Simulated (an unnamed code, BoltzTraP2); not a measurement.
# ZnBr2: band edges, effective masses and transport, part 2 of 4

How do electrons and holes move in ZnBr2? Find the band edges, their curvature and the transport coefficients against doping.

unnamed code; DFT PBEsol, scalar-relativistic, plane waves, PAW.

So far, gap on the ground-state mesh (eV): step 2 (a first look on a coarse mesh) 3.07.

## 3. Relaxation, k-mesh 6×6×4 (continued)

Electrostatic potential energy in the ac plane of the cell as run, not the conventional one, at fractional y = 0.260, with atoms of Br within 0.2 Å of it. With pseudopotentials it is smooth inside the atoms' cores, unlike the true potential.

Ten even steps from '_' (-65 eV) to '@' (10 eV), each cell a mean:
```
%%@@@@@@@@@@@@@@@@@@%%####%%
@@@@@@%%%%%%%%@@@@@@@@%%%%%%
@@%%##==--==**%%@@@@@@@@@@@@
%%**--______--##@@@@@@@@@@@@
##==________::##@@@@@@@@@@@@
##::________==##@@@@@@@@@@@@
##--______::**%%@@@@@@@@@@@@
%%**==--==##%%@@@@@@@@@@@@@@
@@%%%%%%%%@@@@@@@@@@@@@@@@@@
@@@@@@@@@@@@@@@@@@@@@@@@@@@@
@@@@@@@@@@@@@@@@@@@@@@@@@@@@
@@@@@@@@@@@@@@@@@@@@@@@@@@@@
@@@@@@@@@@@@@@@@@@@@@@@@@@@@
@@@@@@@@@@@@@@@@@@@@@@@@@@@@
@@@@@@@@@@@@@@@@@@@@@@@@@@@@
@@@@@@@@@@@@@@@@@@@@@@@@@@@@
@@@@@@@@@@@@@@@@@@@@@@@@@@@@
@@@@@@@@@@@@@@@@@@@@@@@@@@@@
@@@@@@@@@@@@@@@@@@@@@@@@@@@@
@@@@@@@@@@@@@@@@@@@@@@@@@@@@
@@@@@@@@@@@@@@@@@@@@@@@@@@%%
%%@@@@@@@@@@@@@@@@@@@@%%%%%%
%%%%@@@@@@@@@@@@@@@@%%######
%%@@@@@@@@@@@@@@@@@@%%##**##
```
Columns run along a (3.7 Å; values clipped at the 3rd and 97th percentile), rows up along c (6.9 Å). Atoms in or near the plane, at fractional coordinates: Br at (0.26, 0.78).

ELF in the ac plane of the cell as run, not the conventional one, at fractional y = 0.260, with atoms of Br within 0.2 Å of it. It is the smooth field of the valence electrons, not physical close to the nuclei.

Ten even steps from '_' (0.01) to '@' (0.90), each cell a mean:
```
..::==++******++--..........
::++##%%%%%%%%##++::........
**%%@@%%%%%%@@@@##==......::
%%@@%%==::==%%@@%%==::..::++
@@%%--____..##@@%%==....--##
@@##::____--%%@@##--__..==%%
@@%%++::==##@@%%**::__..++%%
@@@@@@@@@@@@@@##==____..++%%
@@@@@@@@@@@@%%++..____..++%%
%%%%@@@@%%##++::______..--**
++******++--..__________..--
........____________________
____________________________
____________________________
______________....__________
____________......__________
....________......________..
::::..______......______..::
--::..______....______..::--
::::..______________....::::
......______________........
......____________..........
......__________............
......::::::::::............
```
Columns run along a (3.7 Å), rows up along c (6.9 Å). Atoms in or near the plane, at fractional coordinates: Br at (0.26, 0.78).

## 4. Relaxation, k-mesh 8×8×4

This relaxation starts from the cell in which the run before ended, with a plane-wave basis chosen for that cell.

Contents of input.yaml:

```yaml
crystal:
  lattice:
    - [3.2116424811, -1.8589165622, -0.2000229791]
    - [3.2116424811, 1.8589165622, -0.2000229791]
    - [-1.7009865356, 0.0, 6.6749081258]
  atoms:
    - { symbol: Zn, position: [0.0, 0.0, 0.0] }
    - { symbol: Br, position: [0.2597843213, 0.2597843213, 0.7761181195] }
    - { symbol: Br, position: [0.7402156787, 0.7402156787, 0.2238818805] }
kpoints:
  mp_grid: { grid: [8, 8, 4] }
hamiltonian:
  xc: pbesol
scf:
  occupations: { method: gaussian, width: 0.02 }
output:
  forces: true
  stress: true
  eigenvalues: true
relax:
  adjacent_minimum: "off"
  f_tol: 0.005
  max_steps: 80
  cell: { stress_tol: 0.05 }
```

On the command line:

```bash
dft run input.yaml --threads 2 --pin off --max-ram 5120MiB --backend cpu --events-out ev --progress --plain --runs-dir out
```

Numbers of over 12 decimals in the logs are rounded to 6 here.

The log of the run:

```text
[...]
Crystal: 3 atoms, lattice volume = 78.436 Å³
Basis set: ecut = 420 eV, 1537 PW (Γ), exchange–correlation on 50×50×96 points (8 copies of the dense FFT grid, shifted against one another)
Bands: 17, of which v1, the nominal top of the filled ones, is band 13 counted from 1 (12 counted from 0)
Symmetry: 4 space group operations
[...]
k-points: 78 of 256
[...]
--- Relaxed structure (1 steps of the walk, 1 accepted, 1 SCFs on fresh bases) ---
[...]
cell:  # Å, volume = 78.4358 Å³
    - [3.2116424811, -1.8589165622, -0.2000229791]
    - [3.2116424811, 1.8589165622, -0.2000229791]
    - [-1.7009865356, 0.0, 6.6749081258]
  atoms:
    - { symbol: Zn, position: [0.0, 0.0, 0.0] }
    - { symbol: Br, position: [0.2597843213, 0.2597843213, 0.7761181195] }
    - { symbol: Br, position: [0.7402156787, 0.7402156787, 0.2238818805] }
[key lines of the parts left out:]
SCF converged after 5 iterations
Free energy (F): -8756.290894 eV
Fermi energy:    4.794966 eV
P = ⅓ Tr σ = -0.0272 GPa (-0.272 kbar)
```

Elapsed: 5.8 s, on 2 threads of Arm Neoverse V2, shared host; peak memory 0.4 GiB.

Little changed from the start: no atom moved by 0.005 Å and no cell edge by 0.1 %.

This step gave:

```yaml
free_energy: -8756.2909 eV
pressure: -0.02725 GPa
energy_per_atom: -2918.7636 eV
vbm_k: 0, 0.125, -0.5
gap_on_the_ground_state_mesh: 3.212 eV
```

For the gap on the ground-state mesh, step 3 gave 3.22 eV; this run, with k-mesh 8×8×4, gives 3.21 eV.

## 5. Tight relaxation

The runs that follow take small differences, which need a base closer to rest than an ordinary relaxation gives.

input.yaml, as its differences from that of step 4:

```diff
@@ -14,3 +14,3 @@
 scf:
-  occupations: { method: gaussian, width: 0.02 }
+  occupations: { method: fixed }
 output:
@@ -21,4 +21,4 @@
   adjacent_minimum: "off"
-  f_tol: 0.005
-  max_steps: 80
-  cell: { stress_tol: 0.05 }
+  f_tol: 0.001
+  max_steps: 60
+  cell: { stress_tol: 0.01 }
```

The log of the run:

```text
[...]
Crystal: 3 atoms, lattice volume = 78.436 Å³
Basis set: ecut = 420 eV, 1537 PW (Γ), exchange–correlation on 50×50×96 points (8 copies of the dense FFT grid, shifted against one another)
Bands: 17, of which v1, the nominal top of the filled ones, is band 13 counted from 1 (12 counted from 0)
Symmetry: 4 space group operations
[...]
k-points: 78 of 256
[...]
--- Relaxed structure (6 steps of the walk, 6 accepted, 1 SCFs on fresh bases) ---
[...]
cell:  # Å, volume = 78.0946 Å³
    - [3.211232, -1.857685, -0.206863]
    - [3.211232, 1.857685, -0.206863]
    - [-1.716155, 2.5770914148863605e-18, 6.656116]
  atoms:
    - { symbol: Zn, position: [0, 0, 0] }
    - { symbol: Br, position: [0.258614, 0.258614, 0.775224] }
    - { symbol: Br, position: [0.741386, 0.741386, 0.224776] }
[key lines of the parts left out:]
SCF converged after 6 iterations
Free energy (F): -8756.290925 eV
Fermi energy:    3.236565 eV
P = ⅓ Tr σ = -0.0006 GPa (-0.006 kbar)
```

Wall time 18 s (2 threads); peak memory 0.4 GiB.

The steps of the relaxation:

| step | energy less that of the first step (eV) | largest force component (eV/Å) | pressure (GPa) | volume (Å³) |
| --- | --- | --- | --- | --- |
| 1 | 0.0000 | 0.0009 | -0.03 | 78.44 |
| 2 | 0.0000 | 0.0044 | -0.01 | 78.31 |
| 3 | -0.0001 | 0.0015 | 0.01 | 78.29 |
| 4 | -0.0001 | 0.0015 | 0.01 | 78.26 |
| 5 | -0.0001 | 0.0002 | 0.00 | 78.19 |
| 6 | -0.0001 | 0.0004 | 0.00 | 78.09 |
| 7* | 0.0000 | 0.0004 | 0.00 | 78.09 |

Relaxation steps marked * repeat the geometry before them on a plane-wave basis chosen anew for their cell, so energy and pressure can jump there.

Forces are held to the 4 operations that the run works with; a distortion that breaks them can't arise in this run.

| cell as run | before | after | change |
| --- | --- | --- | --- |
| a (Å) | 3.716 | 3.716 | -0.0 % |
| b (Å) | 3.716 | 3.716 | -0.0 % |
| c (Å) | 6.888 | 6.874 | -0.2 % |
| α (°) | 105.40 | 105.65 | +0.2 % |
| β (°) | 105.40 | 105.65 | +0.2 % |
| γ (°) | 60.03 | 60.00 | -0.1 % |
| volume (Å³/atom) | 26.15 | 26.03 | -0.4 % |

The relaxed structure:

```cif
data_structure
_symmetry_space_group_name_H-M 'P 1'
_symmetry_Int_Tables_number 1
_cell_length_a 3.7156
_cell_length_b 3.7156
_cell_length_c 6.8738
_cell_angle_alpha 105.646
_cell_angle_beta 105.646
_cell_angle_gamma 59.996
_cell_volume 78.09
loop_
_atom_site_label
_atom_site_type_symbol
_atom_site_fract_x
_atom_site_fract_y
_atom_site_fract_z
_atom_site_occupancy
Zn1 Zn 0.00000 0.00000 0.00000 1
Br2 Br 0.25861 0.25861 0.77522 1
Br3 Br 0.74139 0.74139 0.22478 1
```

This step gave:

```yaml
pressure: -6.04e-4 GPa
volume_per_atom: 26.03 Å³
vbm_k: 0.125, 0.125, 0.25
gap_on_the_ground_state_mesh: 3.205 eV
direct_gap_on_the_ground_state_mesh: 3.292 eV
```

## 6. Band mesh and path

Transport needs the bands over the whole zone. They are solved at fixed density on 14×14×6 points, with empty bands.

Contents of input.yaml:

```yaml
crystal:
  lattice:
    - [3.2112317813, -1.857685453, -0.2068626565]
    - [3.2112317813, 1.857685453, -0.2068626565]
    - [-1.7161546028, 0.0, 6.6561163574]
  atoms:
    - { symbol: Zn, position: [0.0, 0.0, 0.0] }
    - { symbol: Br, position: [0.2586139765, 0.2586139765, 0.7752239056] }
    - { symbol: Br, position: [0.7413860235, 0.7413860235, 0.2247760944] }
kpoints:
  mp_grid: { grid: [8, 8, 4] }
  band_path:
    path:
      - [[0.0, 0.0, 0.0], [-0.34226567, 0.34226567, 0.0]]
      - [[-0.65773433, -0.34226567, 0.0], [-0.5, -0.5, 0.0], [0.0, 0.0, 0.0], [-0.5, -0.5, 0.5], [-0.68463493, -0.31536507, 0.5]]
      - [[-0.31536507, 0.31536507, 0.5], [0.0, 0.0, 0.5], [0.0, 0.0, 0.0]]
      - [[-0.5, 0.0, 0.5], [0.0, 0.0, 0.0], [-0.5, 0.0, 0.0]]
    npoints: 8
hamiltonian:
  xc: pbesol
scf:
  occupations: { method: gaussian, width: 0.01 }
  n_extra_bands: 9
output:
  eigenvalues: true
  boltztrap: { nscf_kmesh: [14, 14, 6] }
checkpoint:
  read: start.run
  write: ck
  compress: false
  write_wavefunctions: false
  write_every: 100000
```

The log of the run:

```text
Warning: checkpoint.read: basis.xc_grid differs: saved 2, current 1 (points along each axis for each point of the dense box; where the key is left out runs that use forces, runs that use the stress, dielectric runs by a finite field, finite-displacement phonons, runs of phonons.displacement_patterns under a GGA or a meta-GGA, phonons by method: dfpt, dielectric runs by the response, runs on support functions, runs on [...]
[...]
Crystal: 3 atoms, lattice volume = 78.095 Å³
Basis set: ecut = 420 eV, 1533 PW (Γ)
Bands: 22, of which v1, the nominal top of the filled ones, is band 13 counted from 1 (12 counted from 0)
Symmetry: 4 space group operations
[...]
k-points: 78 of 256
[...]
SCF iter   3: F=-8756.291008 eV  HF=-8756.291008 eV  |F-HF|=2.15e-10  |Δ(HF+E_count)|=  2.36e-11  Δρ=4.38e-7  dr2=6.73e-11  ethr=1.97e-12  ⟨swp⟩=1.0  Hψ=4510  notcnv=0
SCF 1 converged in 3 iterations: F = -8756.291008 eV  dr2 = 6.73e-11
[...]
NSCF: frozen V_eff on 76 k-points
[...]
SCF converged after 3 iterations
Free energy (F): -8756.291008 eV
[...]
Internal energy: -8756.291008 eV  (E = F + TS)
E sigma→0 (E₀):  -8756.291008 eV
Fermi energy:    4.839100 eV
[...]
--- Band table (eV; the first three rows and the last of 78) ---
  k-point 0: bands = [... 9 lower, 2.9028, 2.9030, 3.1604, 3.1606, 6.4526, 8.6367, 11.0778, 11.0802, ... 5 higher]
  k-point 1: bands = [... 9 lower, 2.8761, 2.8767, 3.1846, 3.1852, 6.9809, 8.6486, 11.1239, 11.1260, ... 5 higher]
  k-point 2: bands = [... 9 lower, 2.8531, 2.8541, 3.2051, 3.2061, 7.4930, 8.6379, 11.1725, 11.1743, ... 5 higher]
  k-point 77: bands = [... 9 lower, 1.3348, 1.5926, 2.4370, 2.9269, 6.9229, 9.6550, 11.3311, 11.4566, ... 5 higher]
```

The job ended after 11 s (2 threads; peak memory 0.48 GiB).

This step gave:

| Property | Result |
| --- | --- |
| free energy | -8756.2910 eV |
| energy per atom | -2918.7637 eV |

The electronic bands at the labelled points (eV, zero at the Fermi level of the run; v1 is the highest filled band, c1 the lowest empty one):

| point | v4 | v3 | v2 | v1 | c1 | c2 | c3 | c4 |
| --- | --- | --- | --- | --- | --- | --- | --- | --- |
| Γ | -1.94 | -1.94 | -1.68 | -1.68 | 1.61 | 3.80 | 6.24 | 6.24 |
| halfway | -3.92 | -2.67 | -2.44 | -1.75 | 3.02 | 5.22 | 6.04 | 7.07 |
| C | -4.48 | -4.01 | -2.29 | -2.27 | 2.71 | 5.60 | 6.23 | 7.82 |
| jump to C2 | -4.48 | -4.01 | -2.29 | -2.27 | 2.71 | 5.60 | 6.23 | 7.82 |
| halfway | -3.90 | -3.38 | -2.25 | -1.95 | 2.16 | 5.09 | 5.91 | 6.56 |
| Y2 | -3.32 | -3.32 | -1.88 | -1.79 | 1.60 | 4.27 | 5.67 | 6.62 |
| halfway | -3.14 | -2.73 | -1.95 | -1.69 | 2.75 | 4.29 | 6.20 | 7.06 |
| Γ | -1.94 | -1.94 | -1.68 | -1.68 | 1.61 | 3.80 | 6.24 | 6.24 |
| halfway | -3.20 | -2.69 | -2.07 | -1.75 | 2.80 | 4.68 | 6.34 | 7.13 |
| M2 | -3.50 | -3.25 | -2.40 | -1.91 | 2.08 | 4.82 | 6.49 | 6.62 |
| halfway | -4.01 | -3.71 | -2.34 | -2.26 | 2.68 | 6.07 | 6.48 | 6.53 |
| D | -4.40 | -3.96 | -2.28 | -2.27 | 2.69 | 5.41 | 6.37 | 7.80 |
| jump to D2 | -4.40 | -3.96 | -2.28 | -2.27 | 2.69 | 5.41 | 6.37 | 7.80 |
| halfway | -3.42 | -2.65 | -2.22 | -2.12 | 2.93 | 5.33 | 6.26 | 6.33 |
| A | -1.99 | -1.99 | -1.63 | -1.63 | 2.65 | 3.80 | 6.33 | 6.33 |
| halfway | -1.96 | -1.96 | -1.66 | -1.65 | 2.14 | 3.81 | 6.29 | 6.29 |
| Γ | -1.94 | -1.94 | -1.68 | -1.68 | 1.61 | 3.80 | 6.24 | 6.24 |
| jump to L2 | -3.32 | -3.32 | -1.88 | -1.79 | 1.60 | 4.27 | 5.67 | 6.62 |
| halfway | -3.14 | -2.73 | -1.95 | -1.69 | 2.76 | 4.29 | 6.20 | 7.06 |
| Γ | -1.94 | -1.94 | -1.68 | -1.68 | 1.61 | 3.80 | 6.24 | 6.24 |
| halfway | -3.20 | -2.69 | -2.07 | -1.75 | 2.80 | 4.67 | 6.34 | 7.13 |
| V2 | -3.51 | -3.25 | -2.40 | -1.91 | 2.08 | 4.81 | 6.50 | 6.61 |

The electronic bands as a text plot (rows in eV, shown from -5.3 to 6.2 only; labels by their first letter):

```
    6.0 | +  + +++++ ++ +  + +       ++     +++    ++ +  ++
    5.5 |   + +  ++ +    ++   +        +   +           ++  ++
    5.0 |  +++                  +++++   +++ +                 +++
    4.5 |  +       ++ ++ ++   ++             +      ++ ++  +++
    4.1 | +          +  +  + +                +    +  +  ++
    3.6 |+                  +                  ++++
    3.1 |   ++++                           +++
    2.6 |  +    ++     +++    +++    ++++++   ++     +++    +++
    2.1 | +       ++  +   +      ++++           ++  +   +  +   ++
    1.7 |+          ++     +++                    ++     ++
    1.2 |
    0.7 |
    0.2 |
   -0.3 |
   -0.7 |
   -1.2 |
   -1.7 |*******   *****************        *********************
   -2.2 |****   ****    ********************* *****   ***********
   -2.7 |  * ****       ***   **          ****  *     ***  ***
   -3.1 |   * *    ******     ******     *  ****   ****     *****
   -3.6 |   *  * ***  *  *      ******  * **        *  *      ***
   -4.1 |    **** *     *      *     ***** *          *      *
   -4.6 |     ****     *        **    *****          *        **
   -5.1 |         *****           ****             **           *
         Γ      C|C Y       Γ      M  D|D      A Γ|L     Γ      V
```

On this path the gap is indirect, 3.24 eV, with the valence top at A and the conduction bottom at Y2. The least direct gap is 3.29 eV.

## 7. Locating the extrema

An extremum need not lie on a mesh point. Small steps around each candidate give slope and curvature, and a Newton step moves towards the true extremum.

input.yaml, the sections that differ from step 6:

```yaml
kpoints:
  mp_grid: { grid: [8, 8, 4] }
output:
  eigenvalues: true
  eigenstates:
    kpoints:
      - [0.142857143, 0.142857143, 0.333333333]
      - [0.178975095, 0.178975095, 0.314031086]
      - [0.121963044, 0.163751242, 0.333333333]
      - [0.140530479, 0.140530479, 0.408197219]
      - [0.153622033, 0.18317075, 0.319684584]
      - [0.18317075, 0.153622033, 0.319684584]
      - [0.166751192, 0.166751192, 0.372621345]
      - [0.170041591, 0.170041591, 0.266747822]
      [... 30 more points cut here ...]
# crystal, hamiltonian, scf, checkpoint: as in step 6
```

The log of the run:

```text
[...]
Crystal: 3 atoms, lattice volume = 78.095 Å³
Basis set: ecut = 420 eV, 1533 PW (Γ)
Bands: 22, of which v1, the nominal top of the filled ones, is band 13 counted from 1 (12 counted from 0)
Symmetry: 4 space group operations
[...]
k-points: 78 of 256
[...]
SCF iter   3: F=-8756.291008 eV  HF=-8756.291008 eV  |F-HF|=2.15e-10  |Δ(HF+E_count)|=  2.36e-11  Δρ=4.38e-7  dr2=6.73e-11  ethr=1.97e-12  ⟨swp⟩=1.0  Hψ=4510  notcnv=0
SCF 1 converged in 3 iterations: F = -8756.291008 eV  dr2 = 6.73e-11
[...]
SCF converged after 3 iterations
Free energy (F): -8756.291008 eV
[...]
Internal energy: -8756.291008 eV  (E = F + TS)
E sigma→0 (E₀):  -8756.291008 eV
Fermi energy:    4.839100 eV
[...]
--- Band table (eV; the first three rows and the last of 78) ---
  k-point 0: bands = [... 9 lower, 2.9028, 2.9030, 3.1604, 3.1606, 6.4526, 8.6367, 11.0778, 11.0802, ... 5 higher]
  k-point 1: bands = [... 9 lower, 2.8761, 2.8767, 3.1846, 3.1852, 6.9809, 8.6486, 11.1239, 11.1260, ... 5 higher]
  k-point 2: bands = [... 9 lower, 2.8531, 2.8541, 3.2051, 3.2061, 7.4930, 8.6379, 11.1725, 11.1743, ... 5 higher]
  k-point 77: bands = [... 9 lower, 1.3348, 1.5926, 2.4370, 2.9269, 6.9229, 9.6550, 11.3311, 11.4566, ... 5 higher]
```

Wall time 3.5 s (2 threads); peak memory 0.38 GiB.

## 8. Search between mesh points

input.yaml, the sections that differ from step 7:

```yaml
output:
  eigenvalues: true
  eigenstates:
    kpoints:
      - [0.12077579, 0.12077579, 0.320715996]
      - [0.132815108, 0.132815108, 0.314281914]
      - [0.113811091, 0.12774049, 0.320715996]
      - [0.120000236, 0.120000236, 0.345670625]
      - [0.124364087, 0.13421366, 0.316166413]
      - [0.13421366, 0.124364087, 0.316166413]
      - [0.128740473, 0.128740473, 0.333812]
      - [0.129837273, 0.129837273, 0.298520826]
      [... 30 more points cut here ...]
# crystal, kpoints, hamiltonian, scf, checkpoint: as in step 7
```

The log of the run:

```text
[...]
Crystal: 3 atoms, lattice volume = 78.095 Å³
Basis set: ecut = 420 eV, 1533 PW (Γ)
Bands: 22, of which v1, the nominal top of the filled ones, is band 13 counted from 1 (12 counted from 0)
Symmetry: 4 space group operations
[...]
k-points: 78 of 256
[...]
--- Band table (eV; the first three rows and the last of 78) ---
  k-point 0: bands = [... 9 lower, 2.9028, 2.9030, 3.1604, 3.1606, 6.4526, 8.6367, 11.0778, 11.0802, ... 5 higher]
  k-point 1: bands = [... 9 lower, 2.8761, 2.8767, 3.1846, 3.1852, 6.9809, 8.6486, 11.1239, 11.1260, ... 5 higher]
  k-point 2: bands = [... 9 lower, 2.8531, 2.8541, 3.2051, 3.2061, 7.4930, 8.6379, 11.1725, 11.1743, ... 5 higher]
  k-point 77: bands = [... 9 lower, 1.3348, 1.5926, 2.4370, 2.9269, 6.9229, 9.6550, 11.3311, 11.4566, ... 5 higher]
[key lines of the parts left out:]
SCF converged after 3 iterations
Free energy (F): -8756.291008 eV
Fermi energy:    4.839100 eV
```

Run time: 3.5 s. Hardware: 2 threads; peak memory 0.38 GiB; 6.9 s of CPU time.

(Part 2 of 4 ends here.)

[Launcher and loader lines and one remark on files are left out of these logs.]

[Logs are printed without paths, hosts, clocks, repeated set-up lines and the standing remarks that a program may print on its own settings, such as how far it seeks lower states.]

[Hosts, paths, dates, database ids (printed as entryN), source tags and the programs' standing remarks are cut or masked in the printed files.]
